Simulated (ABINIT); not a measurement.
# LiF (P6_3mc): G0W0 in ABINIT against the exchange cutoff

How does the gap of LiF (P6_3mc) converge in the exchange cutoff?

Calculated with ABINIT 10.8.3; LDA and many-body steps on it, plane waves.

This is a report of a sequence of runs, with most program output left out.

### 1. The starting structure

Symmetry: P6_3mc, No. 186, hexagonal system. The conventional cell has a = 3.061 Å, b = 3.061 Å, c = 4.807 Å, α = 90.00°, β = 90.00°, γ = 120.00°. Li has 4 F at 1.85 to 1.86 Å nearest. Nearest to F lie 4 Li at 1.85 to 1.86 Å. Farther neighbours and most contacts between anions are not listed.

The cell and positions are those that the Materials Project relaxed with its own functionals (PBE, PBE+U or r2SCAN), kept fixed. This is not the form that LiF usually takes at ambient conditions.

### 2. Screening, 3×3×2 mesh, 26 bands, screening to 106.1 eV

This step: ABINIT 10.8.3; RPA screening on LDA, plane waves, norm-conserving pseudopotentials.

The RPA dielectric matrix is built and inverted for each q.

Contents of run.abi:

```
acell 3*1.0 Angstrom
rprim 
  3.060939817494 -0.000000000024 0.000000000000
  -1.530469908727 2.650851641417 0.000000000000
  0.000000000000 0.000000000000 4.807324570000
ntypat 2
znucl 3 9
natom 4
typat 1 1 2 2
xred 
  0.333333333333 0.666666666667 0.381154260000
  0.666666666667 0.333333333333 0.881154260000
  0.333333333333 0.666666666667 0.993843740000
  0.666666666667 0.333333333333 0.493843740000
pp_dirpath "pseudos"
pseudos "Li.upf, F.upf"
ecut 36
ngkpt 3 3 2
nshiftk 1
shiftk 0 0 0
kptopt 1
chksymbreak 0
istwfk *1
occopt 1
irdwfk 1
optdriver 3
nband 26
ecuteps 3.9
inclvkb 2
awtr 1
symchi 1
indata_prefix "in"
outdata_prefix "out"
tmpdata_prefix "tmp"
```

Run with:

```console
OMP_NUM_THREADS=1 mpirun -n 4 abinit run.abi > log
```

Elapsed: 2.3 s, on 4 MPI ranks of Arm Neoverse V2, shared host; peak memory 0.1 GiB; 8.8 s of CPU time.

This step gave:

```yaml
eps_infinity_with_local_fields_on_this_mesh_along_the_program_s_q_direction: 1.822
the_same_without_local_fields: 1.880
plasma_frequency: 26.59 eV
plane_waves_in_the_screening_matrix: 99
```

Local fields lower ε∞ by 3 %. On a Γ-centred mesh this coarse the value itself is usually too large, while a short band sum pulls it down.

### 3. 3.6 Ha

This step: G0W0 on LDA, plane waves, norm-conserving pseudopotentials.

Changes to run.abi since step 2:

```diff
@@ -25,8 +25,15 @@
 irdwfk 1
-optdriver 3
+optdriver 4
 nband 26
+gwcalctyp 0
+ecutsigx 3.6
+symsigma 1
+nkptgw 1
+kptgw 
+  0.0000000000 0.0000000000 0.0000000000
+bdgw 
+  8 12
 ecuteps 3.9
-inclvkb 2
-awtr 1
-symchi 1
+irdscr 1
+ppmodel 1
 indata_prefix "in"
```

Elapsed: 1.8 s, on 4 MPI ranks; peak memory 0.09 GiB.

Numbers from this step:

```yaml
g0w0_gap_on_the_points_computed: 10.19 eV
starting_gap_on_the_mesh: 7.629 eV
k_of_the_valence_top: 0, 0, 0
k_of_the_conduction_bottom: 0, 0, 0
z_at_the_valence_top: 0.823
z_at_the_conduction_bottom: 0.901
least_direct_g0w0_gap_on_the_computed_points: 10.19 eV
```

### 4. 7.2 Ha

Changes to run.abi since step 3:

```diff
@@ -28,3 +28,3 @@
 gwcalctyp 0
-ecutsigx 3.6
+ecutsigx 7.2
 symsigma 1
```

It took 1.8 s on 4 MPI ranks; peak memory 0.09 GiB; 6.8 s of CPU time.

Numbers from this step:

| Item | Value |
| --- | --- |
| G0W0 gap on the points computed | 11.42 eV |
| starting gap on the mesh | 7.629 eV |
| k of the valence top | 0, 0, 0 |
| k of the conduction bottom | 0, 0, 0 |
| Z at the valence top | 0.823 |
| Z at the conduction bottom | 0.901 |
| least direct G0W0 gap on the computed points | 11.42 eV |

### 5. 14.4 Ha

The self-energy is evaluated for the states that the input lists, and the levels follow from it, in one-shot runs by the linearised quasiparticle equation.

Changes to run.abi since step 4:

```diff
@@ -28,3 +28,3 @@
 gwcalctyp 0
-ecutsigx 7.2
+ecutsigx 14.4
 symsigma 1
```

Elapsed: 1.8 s, on 4 MPI ranks; peak memory 0.09 GiB.

Numbers from this step:

* G0W0 gap on the points computed: 12.16 eV
* starting gap on the mesh: 7.629 eV
* k of the valence top: 0, 0, 0
* k of the conduction bottom: 0, 0, 0
* least direct G0W0 gap on the computed points: 12.16 eV

The gap on the mesh goes from 7.63 eV to 12.16 eV, a correction of +4.54 eV.

### 6. 25.2 Ha

Changes to run.abi since step 5:

```diff
@@ -28,3 +28,3 @@
 gwcalctyp 0
-ecutsigx 14.4
+ecutsigx 25.2
 symsigma 1
```

The job ended after 1.8 s (4 MPI ranks; peak memory 0.09 GiB; 6.9 s of CPU time).

This step gave:

```yaml
g0w0_gap_on_the_points_computed: 12.41 eV
starting_gap_on_the_mesh: 7.629 eV
k_of_the_valence_top: 0, 0, 0
k_of_the_conduction_bottom: 0, 0, 0
least_direct_g0w0_gap_on_the_computed_points: 12.41 eV
```

Against the run before, the gap moves by +0.246 eV.

### 7. 36 Ha

Changes to run.abi since step 6:

```diff
@@ -28,3 +28,3 @@
 gwcalctyp 0
-ecutsigx 25.2
+ecutsigx 36
 symsigma 1
```

It took 1.8 s on 4 MPI ranks; peak memory 0.09 GiB.

Numbers from this step:

| Quantity | Value |
| --- | --- |
| G0W0 gap on the points computed | 12.45 eV |
| starting gap on the mesh | 7.629 eV |
| k of the valence top | 0, 0, 0 |
| k of the conduction bottom | 0, 0, 0 |
| least direct G0W0 gap on the computed points | 12.45 eV |

Against the run before, the gap moves by +0.041 eV.

### 8. The runs together

Times are wall times on 4 MPI ranks of Arm Neoverse V2, shared host, good to a factor of about two. A run's time includes the screening step that it read.

```tsv
run	mesh	bands	screening cutoff (eV)	DFT gap (eV)	gap on the mesh (eV)	direct (eV)	ε∞ used	time
3.6 Ha	3×3×2	26	106.1	7.629	10.187	10.187	1.82	4 s
7.2 Ha	3×3×2	26	106.1	7.629	11.422	11.422	1.82	4.1 s
14.4 Ha	3×3×2	26	106.1	7.629	12.164	12.164	1.82	4.1 s
25.2 Ha	3×3×2	26	106.1	7.629	12.410	12.410	1.82	4.1 s
36 Ha	3×3×2	26	106.1	7.629	12.451	12.451	1.82	4.1 s
```

### 9. Summary of results

```
3.6 Ha       : 10.187 eV
7.2 Ha       : 11.422 eV
14.4 Ha      : 12.164 eV
25.2 Ha      : 12.410 eV
36 Ha        : 12.451 eV
known limits : not at the basis limit; coarse k mesh
```

The setting moved: exchange cutoff. From 3.6 Ha to 36 Ha the gap moves by +2.26 eV. The last step still moves it by +0.041 eV. Bands and screening cutoff are coupled, so a series along one setting does not show full convergence. Below the screening cutoff the correlation part is cut too. Bands and cutoff are finite, so the gap is not at the basis limit. The miss can reach some tenths of an eV and take either sign; the mesh is an error of its own. In the G0W0 runs levels were corrected at 1 k point alone, so a gap called «on the mesh» is the least over those, and an edge elsewhere would be missed. The 3×3×2 mesh is coarse for this cell, which bears on the long-range parts of exchange and screening.

[Paths, hosts, dates, memory and timing lines, banners, echoed tables and standing remarks are left out of the program output.]

[Logs are printed without paths, hosts, clocks, repeated set-up lines and the standing remarks that a program may print on its own settings, such as how far it seeks lower states.]

[Runs of the session that timed out or met a known fault of the program may be left out.]

[Hosts, paths, dates, database ids (printed as entryN), source tags and the programs' standing remarks are cut or masked in the printed files.]

[G0W0 gaps are taken among the corrected bands and points alone; a level outside them can change the order at an edge.]

[Where the unnamed code stands beside ABINIT at settings called matched, ABINIT's density can come from a denser mesh and the files from another edition; pairs whose starting gaps differed by over 0.03 eV were left out, so agreement reads better than it is.]
